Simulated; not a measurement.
# Charge state +1 of N_C in SiC (P6_3mc)

Wanted: the geometry of N_C at charge +1 in SiC (P6_3mc), and the states that it brings. We take a cell of 108 host atoms with 1 C taken out and 1 N put in.

Main program and level: unnamed code; plane-wave PAW DFT, r2SCAN; relaxation and single points of a defect supercell at fixed charge in a uniform background.

## (1) The starting structure

The cell holds 108 atoms: 54 Si, 53 C and 1 N. Its edges and angles: a = 9.236 Å, b = 9.236 Å, c = 15.108 Å, α = 90.0°, β = 90.0°, γ = 120.0°. It derives from SiC (space group P6_3mc). Nearest the centre at fractional (0.556, 0.444, 0.542): N59 at 0.00 Å, Si89 at 1.89 Å, Si53 at 1.89 Å, Si101 at 1.89 Å, Si51 at 1.89 Å, C23 at 3.08 Å, C47 at 3.08 Å, C11 at 3.08 Å. The cell carries charge +1.

Screening for the image-charge correction: ε∞ = (7.09, 7.09, 7.35), ε0 = (10.43, 10.43, 10.95), computed on the host (DFPT, PBEsol, on the r2SCAN cell), and a cell off the functional's own equilibrium shifts the ionic part.

The cell's shortest repeat is 9.2 Å.

## (2) Relaxation, r2SCAN

Each atom starts 0.05 Å or so off its site in a random direction: a symmetric start keeps its symmetry, and would miss off-centre moves and Jahn–Teller distortions. Forces are taken at one point at (¼, ¼, ¼). The cell holds 1 electron fewer than the neutral one, with a uniform background that keeps it neutral on the whole.

The input, qp1.relax/input.yaml:

```yaml
crystal:
  lattice:
    - [3.07866498, 0.0, 0.0]
    - [-1.53933249, 2.66620208, 0.0]
    - [0.0, 0.0, 15.1078644]
  atoms:
    - { symbol: Si, position: [0.33333333, 0.66666667, 0.8329854] }
    - { symbol: Si, position: [0.66666667, 0.33333333, 0.3329854] }
    - { symbol: Si, position: [0.66666667, 0.33333333, 0.66650102] }
    - { symbol: Si, position: [0.33333333, 0.66666667, 0.16650102] }
    - { symbol: Si, position: [0.0, 0.0, 0.49972248] }
    - { symbol: Si, position: [0.0, 0.0, 0.99972248] }
    - { symbol: C, position: [0.0, 0.0, 0.87436694] }
    - { symbol: C, position: [0.0, 0.0, 0.37436694] }
    - { symbol: C, position: [0.33333333, 0.66666667, 0.70799668] }
    - { symbol: C, position: [0.66666667, 0.33333333, 0.20799668] }
    - { symbol: C, position: [0.66666667, 0.33333333, 0.54152848] }
    - { symbol: C, position: [0.33333333, 0.66666667, 0.04152848] }
  supercell: [3, 3, 1]
  defects: [{ substitution: { at: 58, symbol: "N" } }]
total_charge: 1
basis:
  ecutwfc: 500
  xc_grid: 2
hamiltonian:
  xc: r2scan
  pseudopotentials: { kind: paw, paw: { folder: soft_1 } }
kpoints:
  mp_grid: { grid: [1, 1, 1], shift: [0.25, 0.25, 0.25] }
scf:
  occupations: { method: fixed }
  max_iter: 60
output:
  forces: true
  charged_corrections:
    epsilon: [7.09, 7.09, 7.35]
    static_epsilon: [10.43, 10.43, 10.95]
relax:
  f_tol: 0.02
  max_steps: 80
  random_displacement: { amplitude: 0.05, seed: 4483 }
checkpoint:
  write: "../qp1.relax.run"
  compress: false
  write_wavefunctions: true
  write_every: 100000
```

Started as:

```
> dft run input.yaml --threads 4 --pin off --max-ram 15073MiB --backend cpu --events-out ev --progress --plain --runs-dir out
```

Numbers of over 12 decimals in the logs are rounded to 6 here.

The program printed:

```text
[... repeated set-up lines and file paths are left out, and long positions are rounded to six places ...]
Engine: dft, aarch64-unknown-linux-gnu
Pseudopotentials: kind: paw
Pseudopotential: Si, paw, valence charge 4, recommended cutoff 500 eV (meta_gga), soft_1/Si.paw
Pseudopotential: C, paw, valence charge 4, recommended cutoff 500 eV (meta_gga), soft_1/C.paw
Pseudopotential: N, paw, valence charge 5, recommended cutoff 500 eV (meta_gga), soft_1/N.paw
Functional definition: r2SCAN
  parameter k0 = 0.174
  parameter k1 = 0.065
  parameter a1 = 4.9479
  exchange = r2scan_x(k0 = k0, k1 = k1, a1 = a1)
  correlation = r2scan_c
Crystal: 108 atoms, lattice volume = 1116.095 Å³
Basis set: ecut = 500 eV, 28399 PW (Γ), exchange–correlation on 144×144×240 points (8 copies of the dense FFT grid, shifted against one another)
Bands: 324, of which v1, the nominal top of the filled ones, is band 216 counted from 1 (215 counted from 0)
Symmetry: 1 space group operations
k-points: 1
Non-local potential: Si, projectors of the file, l = 0: 2, l = 1: 2, l = 2: 1
Non-local potential: C, projectors of the file, l = 0: 2, l = 1: 2, l = 2: 1
Non-local potential: N, projectors of the file, l = 0: 2, l = 1: 2, l = 2: 1
PAW form: soft (Blöchl's): semilocal exchange-correlation on the pseudo side does not see the compensation charge
PAW frozen core: Si, regenerated for the run's functional (the file was generated under x = pbe(κ = 0.804, μ = 0.219515), c = pbe(β = 0.066725))
PAW frozen core: C, regenerated for the run's functional (the file was generated under x = pbe(κ = 0.804, μ = 0.219515), c = pbe(β = 0.066725))
PAW frozen core: N, regenerated for the run's functional (the file was generated under x = pbe(κ = 0.804, μ = 0.219515), c = pbe(β = 0.066725))
PAW one-centre angular grid: Si, 302 points (default); XC on 160 Gauss nodes
PAW one-centre angular grid: C, 302 points (default); XC on 219 of its mesh's 2255 points in the sphere
PAW one-centre angular grid: N, 302 points (default); XC on 160 Gauss nodes
Initial density: superposition of atomic densities (chi_scale 0.1, normalization cell, long waves kept (reshape's long-wave potential 0.26 eV rms))
Initial wavefunctions: pseudopotential atomic-orbital guess
Functional: x = r2scan, c = r2scan; τ floored in thin density (d = 2e-4 eV/Å³)
SCF iter   1: F=—  HF=-48339.694395 eV  |F-HF|=—  |Δ(HF+E_count)|=         —  Δρ=1.34e-1  dr2=2.55e2  dr2_τ=2.76e1  ethr=3.10e-3  ⟨swp⟩=5.0  Hψ=1109  notcnv=0  defer=106
preconditioner: auto → Resta (q_TF=auto, 2.329 Å⁻¹)  ε∞=3.8  [insulator: Δε(μ)=4.191 eV  Ē_g=13.694 eV  n_scr=244 (ndim 8)  ℏωp=23.1 eV  f_vac=0.000  ε∞_Penn≈3.8]
SCF iter   2: F=—  HF=-48275.796523 eV  |F-HF|=—  |Δ(HF+E_count)|=    6.39e1  Δρ=4.92e-2  dr2=2.65e1  dr2_τ=2.87e0  ethr=3.10e-3  ⟨swp⟩=3.0  Hψ=676  notcnv=0  defer=104
SCF iter   3: F=—  HF=-48277.025058 eV  |F-HF|=—  |Δ(HF+E_count)|=    1.23e0  Δρ=1.90e-2  dr2=2.67e0  dr2_τ=8.99e-2  ethr=3.10e-3  ⟨swp⟩=3.0  Hψ=442  notcnv=0  defer=106
SCF iter   4: F=—  HF=-48277.513575 eV  |F-HF|=—  |Δ(HF+E_count)|=   4.89e-1  Δρ=2.42e-3  dr2=6.04e-2  dr2_τ=9.44e-3  ethr=6.18e-4  ⟨swp⟩=2.0  Hψ=459  notcnv=0  defer=105
SCF iter   5: F=—  HF=-48277.512442 eV  |F-HF|=—  |Δ(HF+E_count)|=   1.13e-3  Δρ=9.47e-4  dr2=7.65e-3  dr2_τ=1.41e-3  ethr=1.40e-5  ⟨swp⟩=3.0  Hψ=563  notcnv=0  defer=106
SCF iter   6: F=—  HF=-48277.512171 eV  |F-HF|=—  |Δ(HF+E_count)|=   2.70e-4  Δρ=2.34e-4  dr2=6.50e-4  dr2_τ=6.19e-5  ethr=1.77e-6  ⟨swp⟩=2.0  Hψ=542  notcnv=0  defer=106
SCF iter   7: F=—  HF=-48277.512356 eV  |F-HF|=—  |Δ(HF+E_count)|=   1.84e-4  Δρ=6.23e-5  dr2=4.27e-5  dr2_τ=2.80e-6  ethr=1.51e-7  ⟨swp⟩=2.0  Hψ=437  notcnv=0  defer=106
SCF iter   8: F=-48277.512367 eV  HF=-48277.512367 eV  |F-HF|=1.77e-7  |Δ(HF+E_count)|=   1.14e-5  Δρ=1.47e-5  dr2=2.40e-6  dr2_τ=1.73e-7  ethr=2.31e-9  ⟨swp⟩=5.0  Hψ=988  notcnv=0
SCF 1 converged in 8 iterations: F = -48277.512367 eV  dr2 = 2.40e-6
  greatest PAW one-centre occupation: 0.798 electrons in one spin orbital (limit 2), on the N atom at site 58 (counted from 0), in its partial waves of l = 0
relax step   1: F+E_penalty+E_count = -48277.51236683 eV  Δ(F+E_penalty+E_count) = +0.000e0 eV  max|allowed force component| = 2.318e0 eV/Å  Δτ_max = 0.0000 Å  (8 SCF iters, dr2 threshold 1.00e-5 eV, accepted)
[... the SCF cycles and remarks between the steps are left out from here to the last step ...]
relax step   2: F+E_penalty+E_count = -48280.37122641 eV  Δ(F+E_penalty+E_count) = -2.859e0 eV  max|allowed force component| = 1.203e0 eV/Å  Δτ_max = 0.0675 Å  (6 SCF iters, dr2 threshold 1.00e-4 eV, accepted)
relax step   3: F+E_penalty+E_count = -48281.24190846 eV  Δ(F+E_penalty+E_count) = -8.707e-1 eV  max|allowed force component| = 6.351e-2 eV/Å  Δτ_max = 0.0434 Å  (5 SCF iters, dr2 threshold 9.04e-5 eV, accepted)
relax step   4: F+E_penalty+E_count = -48281.24358212 eV  Δ(F+E_penalty+E_count) = -1.674e-3 eV  max|allowed force component| = 3.652e-2 eV/Å  Δτ_max = 0.0052 Å  (6 SCF iters, accepted)
SCF iter   1: F=—  HF=-48281.244848 eV  |F-HF|=—  |Δ(HF+E_count)|=         —  Δρ=2.35e-4  dr2=9.33e-4  dr2_τ=6.94e-4  ethr=2.30e-6  ⟨swp⟩=6.0  Hψ=618  notcnv=0  defer=106
SCF iter   2: F=—  HF=-48281.244727 eV  |F-HF|=—  |Δ(HF+E_count)|=   1.21e-4  Δρ=1.32e-4  dr2=1.98e-4  dr2_τ=1.03e-6  ethr=2.16e-7  ⟨swp⟩=2.0  Hψ=456  notcnv=0  defer=106
SCF iter   3: F=—  HF=-48281.244684 eV  |F-HF|=—  |Δ(HF+E_count)|=   4.29e-5  Δρ=2.33e-5  dr2=3.77e-6  dr2_τ=2.97e-7  ethr=4.57e-8  ⟨swp⟩=2.0  Hψ=395  notcnv=0  defer=103
SCF iter   4: F=—  HF=-48281.244233 eV  |F-HF|=—  |Δ(HF+E_count)|=   4.50e-4  Δρ=6.23e-6  dr2=2.65e-7  dr2_τ=1.58e-8  ethr=8.73e-10  ⟨swp⟩=2.0  Hψ=437  notcnv=0  defer=103
SCF iter   5: F=-48281.244233 eV  HF=-48281.244233 eV  |F-HF|=3.71e-8  |Δ(HF+E_count)|=   1.70e-7  Δρ=2.24e-6  dr2=5.38e-8  dr2_τ=8.59e-9  ethr=2.31e-11  ⟨swp⟩=5.0  Hψ=977  notcnv=0
SCF 5 converged in 5 iterations: F = -48281.244233 eV  dr2 = 5.38e-8
relax step   5: F+E_penalty+E_count = -48281.24423331 eV  Δ(F+E_penalty+E_count) = -6.512e-4 eV  max|allowed force component| = 4.504e-3 eV/Å  Δτ_max = 0.0024 Å  (5 SCF iters, accepted)
NSCF: frozen V_eff on 1 k-points
the band table was solved once a step of the walk had ended and its energy, with any forces and stress, was formed, with the checks that follow a solve (1748 applications of the Hamiltonian). They found nothing against the state; [...]
iter 1 solved again at ethr=1.24e-11 eV; its pass at ethr=3.10e-3 eV (dr2=5.38e-8 eV) is discarded
SCF iter   1: F=—  HF=-48281.244233 eV  |F-HF|=—  |Δ(HF+E_count)|=         —  Δρ=2.24e-6  dr2=5.37e-8  dr2_τ=8.58e-9  ethr=1.24e-11  ⟨swp⟩=1.0  Hψ=900  notcnv=0
SCF iter   2: F=-48281.244233 eV  HF=-48281.244233 eV  |F-HF|=1.75e-9  |Δ(HF+E_count)|=   1.04e-8  Δρ=4.90e-7  dr2=2.01e-9  dr2_τ=1.42e-9  ethr=1.24e-11  ⟨swp⟩=4.0  Hψ=885  notcnv=0
SCF 6 converged in 2 iterations: F = -48281.244233 eV  dr2 = 2.01e-9
NSCF: frozen V_eff on 1 k-points
the band table was solved once a step of the walk had ended and its energy, with any forces and stress, was formed, with the checks that follow a solve (1048 applications of the Hamiltonian). They found nothing against the state; [...]
SCF converged after 2 iterations
Free energy (F): -48281.244233 eV
Harris-Foulkes:  -48281.244233 eV  (|F-HF|=1.75e-9)
Internal energy: -48281.244233 eV  (E = F + TS)
E sigma→0 (E₀):  -48281.244233 eV
Fermi energy:    9.125613 eV
--- Per-component energies (eV) ---
  E_band       = 1351.095809
  E_kinetic    = 7230.310401
  E_local      = -5242.784057  (includes V_loc(G=0)·N_el)
  E_nonlocal   = 2384.970406
  E_hartree    = 1781.709970
  E_xc         = -5478.437049
  E_vxc        = -6365.046109  (∫ρ·V_xc dr)
  E_paw        = -33501.035214  (= ΣΔE_a)
  E_vpaw       = -516.455350  (= ΣTr[D̂ρ^β])
  E_aug_tail   = 0.000789  (compensation charges beyond the density's cutoff)
  E_vtau       = 296.679642  (kinetic-family band-sum trace: ∫τ·v_τ [+ j·A + Jᵃ·Aᵃ] dr)
  E_ewald      = -15450.509511
  E_core_change = -5.469968  (= ΣΔE_core)
  E_smearing   = -0.000000  (= −TS)
  E_closure    = -0.000000  (closes the sum)
  E_deformation_potential = 18.069897  (in the stress; not in F)
  Σ components = -48281.244233   (vs F -48281.244233, Δ=0.00e0)
--- Forces (eV/Å), atoms counted from 1 ---
  atom   1  Si     0.00295740    -0.00016717    -0.00215563
  atom   2  Si    -0.00244014     0.00024150    -0.00033656
  [... 8 atoms left out ...]
  atom  11  C     -0.00119685    -0.00132953    -0.00053930
  [... 11 atoms left out ...]
  atom  23  C     -0.00235701    -0.00149481     0.00095480
  [... 23 atoms left out ...]
  atom  47  C      0.00008404    -0.00127430    -0.00024407
  [... 3 atoms left out ...]
  atom  51  Si     0.00013168     0.00194502    -0.00474871
  [... 1 atom left out ...]
  atom  53  Si     0.00166895     0.00237503    -0.00056148
  [... 5 atoms left out ...]
  atom  59  N     -0.00441350    -0.00101006     0.00253253
  [... 11 atoms left out ...]
  atom  71  C     -0.00048171     0.00013835     0.00081132
  [... 17 atoms left out ...]
  atom  89  Si     0.00248346    -0.00079868    -0.00090323
  [... 11 atoms left out ...]
  atom 101  Si     0.00057712     0.00185699    -0.00172957
  [... 5 atoms left out ...]
  atom 107  C     -0.00088833     0.00048916     0.00003913
  [... 1 atom left out ...]
  max |Σ_I F_I| component: 6.44e-2 eV/Å
--- Charged-cell corrections in eV (Makov–Payne, q = +1.000 e, ε = [10.430, 10.430, 10.950]) ---
  F (periodic)     = -48281.244233  (uncorrected; the corrections below are reported, never added to it)
  E_corr1          = +0.166523  (monopole, q²α_M/2ε̄L, of the cell on which ε is isotropic)
  F Makov-Payne    = -48281.077711  (F + E_corr1; no measured alignment; for a localised charge, not one spread in a band: unchecked)
  no potential alignment in this run, which stands beside a crystal: run the host's input off dft write-host-input, and read the two finished runs by dft place-levels (neither reads a slab, a wire or a sheet, whose cell leaves a vacuum)
--- Band table (eV) ---
  k-point 0: bands = ["-8.3470", "-6.3417", "-6.0955", "-5.9385", [... 316 left out ...] "18.0700", "18.0949", "18.1395", "18.1497"]
--- Relaxed structure (5 steps of the walk, 5 accepted, 0 SCFs on fresh bases) ---
  F+E_penalty+E_count = -48281.24423331 eV   max|allowed force component| = 4.504e-3 eV/Å
  atoms:
    - { symbol: Si, position: [0.111650, 0.222244, 0.833135] }
    - { symbol: Si, position: [0.222097, 0.111577, 0.332484] }
    [... 8 atoms left out ...]
    - { symbol: C, position: [0.223964, 0.113016, 0.541576] }
    [... 11 atoms left out ...]
    - { symbol: C, position: [0.224089, 0.445738, 0.541553] }
    [... 23 atoms left out ...]
    - { symbol: C, position: [0.555282, 0.113144, 0.541581] }
    [... 3 atoms left out ...]
    - { symbol: Si, position: [0.555960, 0.444968, 0.667963] }
    [... 1 atom left out ...]
    - { symbol: Si, position: [0.330199, 0.332622, 0.498799] }
    [... 5 atoms left out ...]
    - { symbol: N, position: [0.555689, 0.445326, 0.541321] }
    [... 11 atoms left out ...]
    - { symbol: C, position: [0.555283, 0.776948, 0.541546] }
    [... 17 atoms left out ...]
    - { symbol: Si, position: [0.668060, 0.332926, 0.498830] }
    [... 11 atoms left out ...]
    - { symbol: Si, position: [0.668315, 0.670732, 0.498819] }
    [... 5 atoms left out ...]
    - { symbol: C, position: [0.887989, 0.777029, 0.541577] }
    [... 1 atom left out ...]
```

Elapsed: 3.5 min, on 4 threads of Arm Neoverse V1, shared host; peak memory 3 GiB.

Step by step:

| step | energy less that of the first step (eV) | largest force component (eV/Å) |
| --- | --- | --- |
| 1 | 0.0000 | 2.3179 |
| 2 | -2.8589 | 1.2027 |
| 3 | -3.7295 | 0.0635 |
| 4 | -3.7312 | 0.0365 |
| 5 | -3.7319 | 0.0045 |

The atoms that moved most (Å, from the sites as typed, ahead of the random displacement, the mean shift of all atoms taken out):

| atom | dx | dy | dz | length |
| --- | --- | --- | --- | --- |
| Si53 | -0.026 | -0.010 | -0.011 | 0.030 |
| Si101 | -0.004 | 0.028 | -0.010 | 0.030 |
| C92 | -0.019 | 0.011 | 0.015 | 0.026 |
| Si51 | 0.001 | 0.000 | 0.025 | 0.025 |
| C57 | 0.009 | -0.005 | -0.017 | 0.020 |
| Si89 | 0.014 | -0.008 | -0.010 | 0.019 |
| C104 | -0.009 | -0.006 | 0.015 | 0.018 |
| C45 | 0.003 | 0.004 | -0.017 | 0.018 |

The largest force component ends at 0.0045 eV/Å, within the tolerance of 0.02 eV/Å. The energy fell by 3.73 eV, counted from the randomly displaced start.

Neighbours of N59 at the end:

| atom | distance (Å) |
| --- | --- |
| Si89 | 1.909 |
| Si51 | 1.913 |
| Si101 | 1.914 |
| Si53 | 1.915 |
| C57 | 3.057 |
| C93 | 3.064 |
| C45 | 3.064 |
| C23 | 3.065 |
| C71 | 3.065 |
| C47 | 3.066 |
| C92 | 3.066 |
| C95 | 3.066 |
| C107 | 3.066 |
| C11 | 3.067 |
| C104 | 3.071 |
| C56 | 3.072 |

[end of part 1 of 2]

[Logs are printed without paths, hosts, clocks, repeated set-up lines and the standing remarks that a program may print on its own settings, such as how far it seeks lower states.]

[Hosts, paths, dates, database ids (printed as entryN), source tags and the programs' standing remarks are cut or masked in the printed files.]

[A defect's name tells the site on which it was built; relaxed atoms can leave that site.]

[For some hosts the program warned that the k-mesh of the response run may be too coarse for force constants and the static dielectric constant; such warnings are not shown here.]
